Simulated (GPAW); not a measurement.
## Zn K ELNES/XANES of Al2ZnSe4 (I-4) from DFT

What does one-electron theory with a core hole give for the Zn K edge of Al2ZnSe4 (I-4)?

Calculated with GPAW 26.7.0; X-ray absorption from dipole matrix elements to empty bands, plane-wave PAW LDA.

## Step 1: The starting structure

The structure is tetragonal, space group I-4 (No. 82). The conventional cell has a = 5.503 Å, b = 5.503 Å, c = 10.900 Å, α = 90.00°, β = 90.00°, γ = 90.00°. Nearest to Se lie 2 Al at 2.38 Å and 1 Zn at 2.44 Å. Nearest to Zn lie 4 Se at 2.44 Å. Nearest to Al lie 4 Se at 2.38 Å. Nearest to Al lie 4 Se at 2.38 Å. Farther neighbours and most contacts between anions are not listed.

Coordinates:

```cif
data_structure
_symmetry_space_group_name_H-M 'I-4'
_symmetry_Int_Tables_number 82
_cell_length_a 5.5030
_cell_length_b 5.5030
_cell_length_c 10.9000
_cell_angle_alpha 90.000
_cell_angle_beta 90.000
_cell_angle_gamma 90.000
_cell_volume 330.08
loop_
_atom_site_label
_atom_site_type_symbol
_atom_site_symmetry_multiplicity
_atom_site_Wyckoff_symbol
_atom_site_fract_x
_atom_site_fract_y
_atom_site_fract_z
_atom_site_occupancy
Se1 Se 8 g 0.25000 0.76000 0.37000 1
Zn1 Zn 2 a 0.00000 0.00000 0.00000 1
Al1 Al 2 b 0.50000 0.50000 0.00000 1
Al2 Al 2 c 0.00000 0.50000 0.25000 1
```

## Step 2: The field without a hole

A plain self-consistent run shows whether there is a gap, which decides the set-up of the core-hole run.

Input file scf.py:

```python
import numpy as np
from ase import Atoms
from ase.parallel import parprint, paropen
from gpaw import GPAW, PW, FermiDirac, Mixer, MixerDif, setup_paths
from gpaw.test import gen
setup_paths.insert(0, '.')
gen('Zn', name='nch1s', xcname='LDA', corehole=(1, 0, 0), write_xml=True)
from gpaw.mpi import world
world.barrier()

atoms = Atoms('Se4ZnAl2',
    cell=[[-2.7515, 2.7515, 5.45],
     [2.7515, -2.7515, 5.45],
     [2.7515, 2.7515, -5.45]],
    scaled_positions=[[0.13, 0.62, 0.01],
     [0.88, 0.87, 0.49],
     [0.61, 0.12, 0.99],
     [0.38, 0.39, 0.51],
     [0, 0, 0],
     [0.5, 0.5, 0],
     [0.75, 0.25, 0.5]],
    pbc=True)
atoms.calc = calc = GPAW(legacy_gpaw=True, mode=PW(430, force_complex_dtype=True), xc='LDA', setups={4: 'nch1s'},
    kpts={'size': (5, 5, 5), 'gamma': True}, occupations=FermiDirac(0.05),
    charge=0, mixer=Mixer(0.1, 5, 50), maxiter=150,
    convergence={'density': 0.0001, 'eigenstates': 1e-6}, txt='scf.txt')
energy = atoms.get_potential_energy() + calc.get_reference_energy()
ef = calc.get_fermi_level()
out = dict(energy=energy, fermi=ef, forces=atoms.get_forces().tolist())
parprint(f'all-electron energy {energy:.4f} eV, Fermi level {ef:.4f} eV')
ev = np.array([[calc.get_eigenvalues(k, s) for k in range(len(calc.get_ibz_k_points()))] for s in range(calc.get_number_of_spins())])
out['homo'], out['lumo'], out['counts'] = ev[ev < ef].max(), ev[ev > ef].min(), sorted(set((ev < ef).sum((0, 2)).tolist()))
out['filled'] = (ev[:, 0] < ef).sum(1).tolist()
import json
with paropen('out.json', 'w') as f:
    json.dump(out, f)
```

Launch:

```bash
$ OMP_NUM_THREADS=1 mpirun -n 2 gpaw python scf.py
```

Numbers of over 12 decimals in the logs are rounded to 6 here.

What it wrote:

```text
Input parameters:
  convergence: {density: 0.0001,
                eigenstates: 1e-06}
  kpts: {gamma: True,
         size: (5, 5, 5)}
  maxiter: 150
  mixer: {backend: pulay,
          beta: 0.1,
          method: separate,
          nmaxold: 5,
          weight: 50}
  mode: {ecut: 430.0,
         force_complex_dtype: True,
         name: pw}
  occupations: {fixmagmom: False,
                name: fermi-dirac,
                width: 0.05}
  setups: {4: nch1s}

Initialize ...

[... PAW data sets ...]

Reference energy: -326013.438880  # eV

Spin-paired calculation

[... convergence settings ...]
Symmetries present (total): 4
  [... symmetry matrices ...]

125 k-points: 5 x 5 x 5 Monkhorst-Pack grid
21 k-points in the irreducible part of the Brillouin zone
       k-points in crystal coordinates                weights
   0:     0.00000000    0.00000000    0.00000000          1/125
   1:     0.20000000   -0.20000000    0.00000000          4/125
   2:     0.20000000   -0.20000000    0.20000000          4/125
   3:     0.20000000    0.00000000    0.00000000          8/125
   4:     0.20000000    0.20000000   -0.20000000          2/125
   5:     0.40000000   -0.40000000   -0.20000000          4/125
   6:     0.40000000   -0.40000000    0.00000000          4/125
   7:     0.40000000   -0.40000000    0.20000000          4/125
   8:     0.40000000   -0.40000000    0.40000000          4/125
   9:     0.40000000   -0.20000000   -0.20000000          8/125
          ...
  20:     0.40000000    0.40000000    0.40000000          8/125

Wave functions: Plane wave expansion
  Cutoff energy: 430.000 eV
  Number of coefficients (min, max): 3327, 3363
  Pulay-stress correction: 0.000000 eV/Ang^3 (de/decut=0.000000)
  Using FFTW library
  Wavefunction extrapolation:
    Improved wavefunction reuse through dual PAW basis

Occupation numbers: Fermi-Dirac:
  width: 0.0500  # eV

Eigensolver
   Davidson(niter=2)

Densities:
  Coarse grid: 35*35*35 grid
  Fine grid: 70*70*70 grid
  Total Charge: 0.000000

Density mixing:
  Method: separate
  Backend: pulay
  Linear mixing parameter: 0.1
  old densities: 5
  Width of damping distribution: 1.1
  Damping of long wavelength oscillations: 50

[... Hamiltonian set-up ...]
Number of atoms: 7
Number of atomic orbitals: 33
Number of bands in calculation: 30
Number of valence electrons: 42
Bands to converge: occupied

... initialized

Initializing position-dependent things.

Density initialized from atomic densities
Creating initial wave functions:
  30 bands from LCAO basis set

            Se

        Al

          Al
          Se
            Se

              Se
        Zn

Atomic positions and initial magnetic moments

Positions:
   0 Se     1.375750   -1.320720    4.033000    ( 0.0000,  0.0000,  0.0000)
   1 Se     1.320720    1.375750    6.867000    ( 0.0000,  0.0000,  0.0000)
   2 Se     1.375750    4.072220   -1.417000    ( 0.0000,  0.0000,  0.0000)
   3 Se     1.430780    1.375750    1.417000    ( 0.0000,  0.0000,  0.0000)
   4 Zn     0.000000    0.000000    0.000000    ( 0.0000,  0.0000,  0.0000)
   5 Al     0.000000    0.000000    5.450000    ( 0.0000,  0.0000,  0.0000)
   6 Al     0.000000    2.751500    2.725000    ( 0.0000,  0.0000,  0.0000)

Unit cell:
           periodic     x           y           z      points  spacing
  1. axis:    yes   -2.751500    2.751500    5.450000    35     0.1404
  2. axis:    yes    2.751500   -2.751500    5.450000    35     0.1404
  3. axis:    yes    2.751500    2.751500   -5.450000    35     0.1112

  Lengths:   6.696567   6.696567   6.696567
  Angles:  131.479470 131.479470  71.052401

Effective grid spacing dv^(1/3) = 0.1567

iter:   1   -33.103332
iter:   2   -32.987688   -1.21  -1.03
iter:   3   -32.553994   -1.39  -1.10
iter:   4   -32.565886   -1.83  -1.36
iter:   5   -32.531015   -1.92  -1.61
iter:   6   -32.500918   -2.79  -2.21
iter:   7   -32.499751   -3.34  -2.38
iter:   8   -32.499347c  -4.18  -2.88
iter:   9   -32.499096c  -4.73  -2.92
iter:  10   -32.499083c  -5.56  -3.28
iter:  11   -32.499079c  -6.14c -3.44
iter:  12   -32.499078c  -5.98  -3.53
iter:  13   -32.499076c  -7.05c -3.85
iter:  14   -32.499071c  -6.06c -3.96
iter:  15   -32.499071c  -7.66c -4.61c

Converged after 15 iterations.

Dipole moment: (-2.187335, 2.187335, -0.000000) |e|*Ang

Energy contributions relative to reference atoms: (reference = -326013.438880)

Kinetic:        +56.878803
Potential:      -51.162802
External:        +0.000000
XC:             -38.018779
Entropy (-ST):   -0.000000
Local:           -0.196293
SIC:             +0.000000
--------------------------
Free energy:    -32.499071
Extrapolated:   -32.499071

Showing only first 2 kpts
 Kpt  Band  Eigenvalues  Occupancy
  0    19      3.47743    2.00000
  0    20      3.47743    2.00000
  0    21      5.66988    0.00000
  0    22      6.16617    0.00000

  1    19      3.00037    2.00000
  1    20      3.46342    2.00000
  1    21      6.57420    0.00000
  1    22      7.15912    0.00000

Fermi level: 4.53704

Gap: 2.192 eV
Transition (v -> c):
  (s=0, k=0, n=20, [0.00, 0.00, 0.00]) -> (s=0, k=0, n=21, [0.00, 0.00, 0.00])
No difference between direct/indirect transitions

Forces in eV/Ang:
  0 Se    0.30787    0.04996   -0.10194
  1 Se   -0.04996    0.30787    0.10194
  2 Se   -0.30787   -0.04996   -0.10194
  3 Se    0.04996   -0.30787    0.10194
  4 Zn    0.00000    0.00000    0.00000
  5 Al    0.00000    0.00000    0.00000
  6 Al    0.00000    0.00000    0.00000
Scalar-relativistic atomic LDA calculation for Zn (Zinc, Z=30)
Core hole in 1s state (1s occupation: 2.0)
600 radial gridpoints.
|------------------------------------------------|
|------------------------------------------------|
[... the atom generator's iteration count ...]

Energy contributions:
-------------------------
Kinetic:    +1820.136505
XC:           -68.759408
Potential:  -3544.299429
-------------------------
Total:      -1792.922333

state      eigenvalue         ekin         rmax
-----------------------------------------------
1s^2.0 :  -349.206168   449.580746        0.033
2s^2.0 :   -42.473795    85.129008        0.190
2p^6.0 :   -36.877768    83.147768        0.152
3s^2.0 :    -4.724967    18.930386        0.589
3p^6.0 :    -3.060180    16.736648        0.592
3d^10.0:    -0.383140    11.061255        0.564
4s^2.0 :    -0.228494     1.468588        2.078
4p^0.0 :    -0.045217     0.573191        3.031
-----------------------------------------------
(units: Bohr and Hartree)

Generating PAW setup
Kinetic energy of the core from tauc = 1724.019189
Cutoffs:
rc(s)=2.430
rc(p)=2.400
rc(d)=2.230
rc(vbar)=2.260
rc(comp)=2.200
rc(nct)=2.430

Kinetic energy of the core states: 1706.586777
Charge: 0.0
Core electrons: 18.0
Valence electrons: 12.0
Pseudo-core charge: 0.107007
Shape function alpha=2.066
Pseudo-electron charge 3.914685
state    eigenvalue         norm
--------------------------------
4s(2) :    -0.228494     1.130383
*s    :     0.771506
4p(0) :    -0.045217     1.008310
*p    :     0.954783
3d(10):    -0.383140     0.154691
*d    :     0.616860
--------------------------------

Diagonalizing with gridspacing h=0.050

state   all-electron     PAW
-------------------------------
4s:      -0.228494    -0.228671
4p:      -0.045217    -0.045275
3d:      -0.383140    -0.383726
*f:                    0.072913
-------------------------------
all-electron energy -326045.9380 eV, Fermi level 4.5370 eV
```

It took 34 s on 2 MPI ranks of Arm Neoverse V2, shared host; peak memory 0.25 GiB; 68 s of CPU time.

The mesh shows a gap of 2.19 eV, so the hole is first treated in a charged cell, without the excited electron.

## Step 3: Cell without a hole, the energy reference

The photon energy needs a difference of total energies, so the cell and mesh of the coming hole run are first run without a hole.

This run holds the same structure in another cell (a 6.697 → 5.503 Å, b 6.697 → 5.503 Å, α 131.5 → 114.3°, β 131.5 → 114.3°, γ 71.1 → 90.0°).

scf.py, as its differences from that of step 2:

```diff
@@ -11,9 +11,9 @@
 atoms = Atoms('Se4ZnAl2',
-    cell=[[-2.7515, 2.7515, 5.45],
-     [2.7515, -2.7515, 5.45],
-     [2.7515, 2.7515, -5.45]],
-    scaled_positions=[[0.13, 0.62, 0.01],
-     [0.88, 0.87, 0.49],
-     [0.61, 0.12, 0.99],
-     [0.38, 0.39, 0.51],
+    cell=[[-5.503, 0, 0],
+     [0, 5.503, 0],
+     [2.7515, -2.7515, -5.45]],
+    scaled_positions=[[0.38, 0.39, 0.26],
+     [0.13, 0.62, 0.74],
+     [0.88, 0.87, 0.26],
+     [0.61, 0.12, 0.74],
      [0, 0, 0],
@@ -23,3 +23,3 @@
 atoms.calc = calc = GPAW(legacy_gpaw=True, mode=PW(430, force_complex_dtype=True), xc='LDA', setups={4: 'nch1s'},
-    kpts={'size': (5, 5, 5), 'gamma': True}, occupations=FermiDirac(0.05),
+    kpts={'size': (4, 4, 4), 'gamma': True}, occupations=FermiDirac(0.02),
     charge=0, mixer=Mixer(0.1, 5, 50), maxiter=150,
```

What it wrote:

```text
Input parameters:
  convergence: {density: 0.0001,
                eigenstates: 1e-06}
  kpts: {gamma: True,
         size: (4, 4, 4)}
  maxiter: 150
  mixer: {backend: pulay,
          beta: 0.1,
          method: separate,
          nmaxold: 5,
          weight: 50}
  mode: {ecut: 430.0,
         force_complex_dtype: True,
         name: pw}
  occupations: {fixmagmom: False,
                name: fermi-dirac,
[...]
<dir> UserWarning: Initial realspace grid (27,27,35) inconsistent with symmetries.
  warnings.warn(
<dir> UserWarning: Using symmetrized grid: (35,35,35).

  warnings.warn('Using symmetrized grid: ({},{},{}).\n'.format(*N_c))
<dir> UserWarning: Initial realspace grid (27,27,35) inconsistent with symmetries.
  warnings.warn(
<dir> UserWarning: Using symmetrized grid: (35,35,35).

  warnings.warn('Using symmetrized grid: ({},{},{}).\n'.format(*N_c))
all-electron energy -326045.9365 eV, Fermi level 4.2875 eV
[key lines of the parts left out:]
Converged after 15 iterations.
Dipole moment: (-2.187252, -2.187252, -0.000000) |e|*Ang
Free energy:    -32.497608
Fermi level: 4.28752
```

Run time: 23 s. Hardware: 2 MPI ranks; peak memory 0.24 GiB; 46 s of CPU time.

Reference energy: -326045.937 eV with the cores included.

(Part 1 of 3 ends here.)

[Banner, clock and machine lines of the logs are left out without a mark of their own.]

[Logs are printed without paths, hosts, clocks, repeated set-up lines and the standing remarks that a program may print on its own settings, such as how far it seeks lower states.]

[Hosts, paths, dates, database ids (printed as entryN), source tags and the programs' standing remarks are cut or masked in the printed files.]

[Lists of maxima count a maximum above −3 eV only where it reaches 4 % of the highest in the window and stands out from its surroundings by 2 % of it (1.5 % where it reaches 55 %); shoulders and weaker maxima are passed over, and of the rest the first, up to two pre-edge ones and the few strongest are named.]
